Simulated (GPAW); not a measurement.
# Near-edge structure at the O K edge of NaTeH6O6F (R3)

What does one-electron theory with a core hole give for the O K edge of NaTeH6O6F (R3)?

Main program and level: GPAW 26.7.0; X-ray absorption from dipole matrix elements to empty bands, plane-wave PAW LDA.

### Step 1. The starting structure

It takes space group R3 (No. 146, trigonal). The conventional cell has a = 6.103 Å, b = 6.103 Å, c = 13.476 Å, α = 90.00°, β = 90.00°, γ = 120.00°. Nearest to Te lie 6 O at 1.95 to 1.96 Å. Nearest to Na lie 6 O at 2.39 to 2.66 Å and 1 F at 2.42 Å. F has 3 H at 1.51 Å and 1 Na at 2.42 Å nearest. Nearest to O lie 2 H at 1.03 to 1.72 Å and 1 Te at 1.96 Å and 1 Na at 2.66 Å. O has 1 H at 1.00 Å and 1 Te at 1.95 Å and 1 Na at 2.39 Å nearest. H has 1 O at 1.03 Å nearest. Farther neighbours and most contacts between anions are not listed.

### Step 2. The field without a hole

The ground state comes first: it tells whether the system has a gap, which decides how the excited electron is treated.

File scf.py:

```python
import numpy as np
from ase import Atoms
from ase.parallel import parprint, paropen
from gpaw import GPAW, PW, FermiDirac, Mixer, MixerDif, setup_paths
from gpaw.test import gen
setup_paths.insert(0, '.')
gen('O', name='nch1s', xcname='LDA', corehole=(1, 0, 0), write_xml=True)
from gpaw.mpi import world
world.barrier()

atoms = Atoms('TeNaFO6H6',
    cell=[[3.05171598, 1.76190904, 4.49186429],
     [-3.05171598, 1.76190904, 4.49186429],
     [0, -3.52381808, 4.49186429]],
    scaled_positions=[[0.997182, 0.997182, 0.997182],
     [0.623782, 0.623782, 0.623782],
     [0.443863, 0.443863, 0.443863],
     [0.842299, 0.028994, 0.366075],
     [0.366075, 0.842299, 0.028994],
     [0.028994, 0.366075, 0.842299],
     [0.176437, 0.935205, 0.64306],
     [0.64306, 0.176437, 0.935205],
     [0.935205, 0.64306, 0.176437],
     [0.679367, 0.20118, 0.382191],
     [0.382191, 0.679367, 0.20118],
     [0.20118, 0.382191, 0.679367],
     [0.044963, 0.983524, 0.54478],
     [0.54478, 0.044963, 0.983524],
     [0.983524, 0.54478, 0.044963]],
    pbc=True)
atoms.calc = calc = GPAW(legacy_gpaw=True, mode=PW(500, force_complex_dtype=True), xc='LDA', setups={3: 'nch1s'},
    kpts={'size': (4, 4, 4), 'gamma': True}, occupations=FermiDirac(0.05),
    charge=0, mixer=Mixer(0.1, 5, 50), maxiter=150,
    convergence={'density': 0.0001, 'eigenstates': 1e-6}, txt='scf.txt')
energy = atoms.get_potential_energy() + calc.get_reference_energy()
ef = calc.get_fermi_level()
out = dict(energy=energy, fermi=ef, forces=atoms.get_forces().tolist())
parprint(f'all-electron energy {energy:.4f} eV, Fermi level {ef:.4f} eV')
ev = np.array([[calc.get_eigenvalues(k, s) for k in range(len(calc.get_ibz_k_points()))] for s in range(calc.get_number_of_spins())])
out['homo'], out['lumo'], out['counts'] = ev[ev < ef].max(), ev[ev > ef].min(), sorted(set((ev < ef).sum((0, 2)).tolist()))
out['filled'] = (ev[:, 0] < ef).sum(1).tolist()
import json
with paropen('out.json', 'w') as f:
    json.dump(out, f)
```

Command:

```console
$ OMP_NUM_THREADS=1 mpirun -n 4 gpaw python scf.py
```

Numbers of over 12 decimals in the logs are rounded to 6 here.

The log of the run:

```text
Input parameters:
  convergence: {density: 0.0001,
                eigenstates: 1e-06}
  kpts: {gamma: True,
         size: (4, 4, 4)}
  maxiter: 150
  mixer: {backend: pulay,
          beta: 0.1,
          method: separate,
          nmaxold: 5,
          weight: 50}
  mode: {ecut: 500.0,
         force_complex_dtype: True,
         name: pw}
  occupations: {fixmagmom: False,
                name: fermi-dirac,
                width: 0.05}
  setups: {3: nch1s}

Initialize ...

[... PAW data sets ...]

Reference energy: -203975.385640  # eV

Spin-paired calculation

[... convergence settings ...]
Symmetries present (total): 1
  [... symmetry matrices ...]

64 k-points: 4 x 4 x 4 Monkhorst-Pack grid + [1/8,1/8,1/8]
36 k-points in the irreducible part of the Brillouin zone
       k-points in crystal coordinates                weights
   0:     0.00000000    0.00000000    0.00000000          1/64
   1:     0.00000000    0.00000000    0.25000000          2/64
   2:     0.00000000    0.00000000    0.50000000          1/64
   3:     0.00000000    0.25000000   -0.25000000          2/64
   4:     0.00000000    0.25000000    0.00000000          2/64
   5:     0.00000000    0.25000000    0.25000000          2/64
   6:     0.00000000    0.25000000    0.50000000          2/64
   7:     0.00000000    0.50000000    0.00000000          1/64
   8:     0.00000000    0.50000000    0.25000000          2/64
   9:     0.00000000    0.50000000    0.50000000          1/64
          ...
  35:     0.50000000    0.50000000    0.50000000          1/64

Wave functions: Plane wave expansion
  Cutoff energy: 500.000 eV
  Number of coefficients (min, max): 3658, 3701
  Pulay-stress correction: 0.000000 eV/Ang^3 (de/decut=0.000000)
  Using FFTW library
  Wavefunction extrapolation:
    Improved wavefunction reuse through dual PAW basis

Occupation numbers: Fermi-Dirac:
  width: 0.0500  # eV

Eigensolver
   Davidson(niter=2)

Densities:
  Coarse grid: 30*30*30 grid
  Fine grid: 60*60*60 grid
  Total Charge: 0.000000

Density mixing:
  Method: separate
  Backend: pulay
  Linear mixing parameter: 0.1
  old densities: 5
  Width of damping distribution: 1.1
  Damping of long wavelength oscillations: 50

[... Hamiltonian set-up ...]
Number of atoms: 15
Number of atomic orbitals: 45
Number of bands in calculation: 42
Number of valence electrons: 62
Bands to converge: occupied

... initialized

Initializing position-dependent things.

Density initialized from atomic densities
Creating initial wave functions:
  42 bands from LCAO basis set

                Te

                    O
                Na   H
          O
         H    O   O
              H F H H O
              H
            O

Atomic positions and initial magnetic moments

Positions:
   0 Te     0.000000    0.000000   13.437619    ( 0.0000,  0.0000,  0.0000)
   1 Na     0.000000   -0.000000    8.405832    ( 0.0000,  0.0000,  0.0000)
   2 F      0.000000    0.000000    5.981317    ( 0.0000,  0.0000,  0.0000)
   3 O      2.481976    0.245157    5.558089    ( 0.0000,  0.0000,  0.0000)
   4 O     -1.453300    2.026875    5.558089    ( 0.0000,  0.0000,  0.0000)
   5 O     -1.028675   -2.272033    5.558089    ( 0.0000,  0.0000,  0.0000)
   6 O     -2.315544   -0.307414    7.881883    ( 0.0000,  0.0000,  0.0000)
[...]
12 H     -2.864222   -0.107605    7.066902    ( 0.0000,  0.0000,  0.0000)
  13 H      1.525300   -2.426686    7.066902    ( 0.0000,  0.0000,  0.0000)
  14 H      1.338922    2.534291    7.066902    ( 0.0000,  0.0000,  0.0000)

Unit cell:
           periodic     x           y           z      points  spacing
  1. axis:    yes    3.051716    1.761909    4.491864    30     0.1640
  2. axis:    yes   -3.051716    1.761909    4.491864    30     0.1640
  3. axis:    yes    0.000000   -3.523818    4.491864    30     0.1640

  Lengths:   5.709128   5.709128   5.709128
  Angles:   64.624465  64.624465  64.624465

Effective grid spacing dv^(1/3) = 0.1751

iter:   1   -89.598026
iter:   2   -85.549973   -1.12  -0.83
iter:   3   -81.140620   -0.88  -0.94
iter:   4   -81.016543   -2.00  -1.30
iter:   5   -80.931712   -2.62  -1.56
iter:   6   -80.930746   -3.64  -2.47
iter:   7   -80.928767c  -3.59  -2.55
iter:   8   -80.929021c  -4.78  -2.89
iter:   9   -80.928489c  -4.22  -2.98
iter:  10   -80.928449c  -6.18c -3.45
iter:  11   -80.928435c  -5.84  -3.62
iter:  12   -80.928433c  -5.98  -3.94
iter:  13   -80.928430c  -6.89c -4.14c

Converged after 13 iterations.

Dipole moment: (-0.000000, -0.000000, 1.155092) |e|*Ang

Energy contributions relative to reference atoms: (reference = -203975.385640)

Kinetic:        +51.874429
Potential:      -50.797900
External:        +0.000000
XC:             -81.611812
Entropy (-ST):   -0.000000
Local:           -0.393146
SIC:             +0.000000
--------------------------
Free energy:    -80.928430
Extrapolated:   -80.928430

Showing only first 2 kpts
 Kpt  Band  Eigenvalues  Occupancy
  0    29     -0.47156    2.00000
  0    30     -0.45563    2.00000
  0    31      3.09561    0.00000
  0    32      7.13033    0.00000

  1    29     -0.43472    2.00000
  1    30     -0.38475    2.00000
  1    31      3.50009    0.00000
  1    32      7.06484    0.00000

Fermi level: 1.09631

Gap: 3.388 eV
Transition (v -> c):
  (s=0, k=28, n=30, [0.50, 0.00, 0.50]) -> (s=0, k=0, n=31, [0.00, 0.00, 0.00])
Direct/indirect transitions are different
Direct gap: 3.551 eV
Transition at: (s=0, k=0, n=30, [0.00, 0.00, 0.00])

Forces in eV/Ang:
  0 Te   -0.00000    0.00000   -0.11482
  1 Na   -0.00000    0.00000   -0.07053
  2 F    -0.00000   -0.00000   -0.02854
  3 O     0.54414    0.55752   -0.33025
  4 O    -0.75490    0.19248   -0.33025
  5 O     0.21076   -0.75000   -0.33025
  6 O     0.04090   -0.68895    0.75238
[...]
12 H    -0.27677    0.08851   -0.37934
 13 H     0.06173   -0.28394   -0.37934
 14 H     0.21504    0.19543   -0.37934
Scalar-relativistic atomic LDA calculation for O (Oxygen, Z=8)
Core hole in 1s state (1s occupation: 2.0)
300 radial gridpoints.
|------------------------------------------------|
|------------------------------------------------|
[... the atom generator's iteration count ...]

Energy contributions:
-------------------------
Kinetic:      +74.266897
XC:            -7.772280
Potential:   -141.018865
-------------------------
Total:        -74.524248

state      eigenvalue         ekin         rmax
-----------------------------------------------
1s^2.0 :   -18.772897    28.821965        0.130
2s^2.0 :    -0.872866     3.204810        0.874
2p^4.0 :    -0.337925     2.553337        0.813
-----------------------------------------------
(units: Bohr and Hartree)

Generating PAW setup
Kinetic energy of the core from tauc = 57.689706
Cutoffs:
rc(s)=1.300
rc(p)=1.130
rc(d)=1.170
rc(vbar)=1.300
rc(comp)=1.260
rc(nct)=1.300

Kinetic energy of the core states: 57.643930
Charge: 0.0
Core electrons: 2.0
Valence electrons: 6.0
Pseudo-core charge: 0.000776
Shape function alpha=6.299
Pseudo-electron charge 5.666261
state    eigenvalue         norm
--------------------------------
2s(2) :    -0.872866     1.079797
*s    :     0.127134
2p(4) :    -0.337925     0.876472
*p    :     0.662075
*d    :     0.000000
--------------------------------

Diagonalizing with gridspacing h=0.050

state   all-electron     PAW
-------------------------------
2s:      -0.872866    -0.873954
2p:      -0.337925    -0.341740
*d:                    0.050276
*f:                    0.077289
-------------------------------
all-electron energy -204056.3141 eV, Fermi level 1.0963 eV
```

Elapsed: 23 s, on 4 MPI ranks of Intel Xeon Platinum 8488C (Sapphire Rapids), shared host; peak memory 0.29 GiB.

The mesh shows a gap of 3.39 eV, so the hole is first treated in a charged cell, without the excited electron.

### Step 3. Reference energy of the cell

The photon energy needs a difference of total energies, so the cell and mesh of the coming hole run are first run without a hole.

scf.py: that of step 2 with these lines changed.

```diff
@@ -11,5 +11,5 @@
 atoms = Atoms('TeNaFO6H6',
-    cell=[[3.05171598, 1.76190904, 4.49186429],
-     [-3.05171598, 1.76190904, 4.49186429],
-     [0, -3.52381808, 4.49186429]],
+    cell=[[0, -3.52381808, 4.49186429],
+     [3.05171598, 1.76190904, 4.49186429],
+     [-3.05171598, 1.76190904, 4.49186429]],
     scaled_positions=[[0.997182, 0.997182, 0.997182],
@@ -17,17 +17,17 @@
      [0.443863, 0.443863, 0.443863],
-     [0.842299, 0.028994, 0.366075],
      [0.366075, 0.842299, 0.028994],
      [0.028994, 0.366075, 0.842299],
-     [0.176437, 0.935205, 0.64306],
+     [0.842299, 0.028994, 0.366075],
      [0.64306, 0.176437, 0.935205],
      [0.935205, 0.64306, 0.176437],
-     [0.679367, 0.20118, 0.382191],
+     [0.176437, 0.935205, 0.64306],
      [0.382191, 0.679367, 0.20118],
      [0.20118, 0.382191, 0.679367],
-     [0.044963, 0.983524, 0.54478],
+     [0.679367, 0.20118, 0.382191],
      [0.54478, 0.044963, 0.983524],
-     [0.983524, 0.54478, 0.044963]],
+     [0.983524, 0.54478, 0.044963],
+     [0.044963, 0.983524, 0.54478]],
     pbc=True)
 atoms.calc = calc = GPAW(legacy_gpaw=True, mode=PW(500, force_complex_dtype=True), xc='LDA', setups={3: 'nch1s'},
-    kpts={'size': (4, 4, 4), 'gamma': True}, occupations=FermiDirac(0.05),
+    kpts={'size': (4, 4, 4), 'gamma': True}, occupations=FermiDirac(0.02),
     charge=0, mixer=Mixer(0.1, 5, 50), maxiter=150,
```

The log of the run:

```text
Input parameters:
  convergence: {density: 0.0001,
                eigenstates: 1e-06}
  kpts: {gamma: True,
         size: (4, 4, 4)}
  maxiter: 150
  mixer: {backend: pulay,
          beta: 0.1,
          method: separate,
          nmaxold: 5,
          weight: 50}
  mode: {ecut: 500.0,
         force_complex_dtype: True,
         name: pw}
  occupations: {fixmagmom: False,
                name: fermi-dirac,
[...]
2s(2) :    -0.872866     1.079797
*s    :     0.127134
2p(4) :    -0.337925     0.876472
*p    :     0.662075
*d    :     0.000000
--------------------------------

Diagonalizing with gridspacing h=0.050

state   all-electron     PAW
-------------------------------
2s:      -0.872866    -0.873954
2p:      -0.337925    -0.341740
*d:                    0.050276
*f:                    0.077289
-------------------------------
all-electron energy -204056.3141 eV, Fermi level 0.1813 eV
[key lines of the parts left out:]
Converged after 13 iterations.
Dipole moment: (-0.000000, -0.000000, 1.155092) |e|*Ang
Free energy:    -80.928430
Fermi level: 0.18131
```

It took 23 s on 4 MPI ranks; peak memory 0.29 GiB.

Reference energy: -204056.314 eV with the cores included.

[end of part 1 of 3]

[Banner, clock and machine lines of the logs are left out without a mark of their own.]

[Logs are printed without paths, hosts, clocks, repeated set-up lines and the standing remarks that a program may print on its own settings, such as how far it seeks lower states.]

[Hosts, paths, dates, database ids (printed as entryN), source tags and the programs' standing remarks are cut or masked in the printed files.]

[Lists of maxima count a maximum above −3 eV only where it reaches 4 % of the highest in the window and stands out from its surroundings by 2 % of it (1.5 % where it reaches 55 %); shoulders and weaker maxima are passed over, and of the rest the first, up to two pre-edge ones and the few strongest are named.]
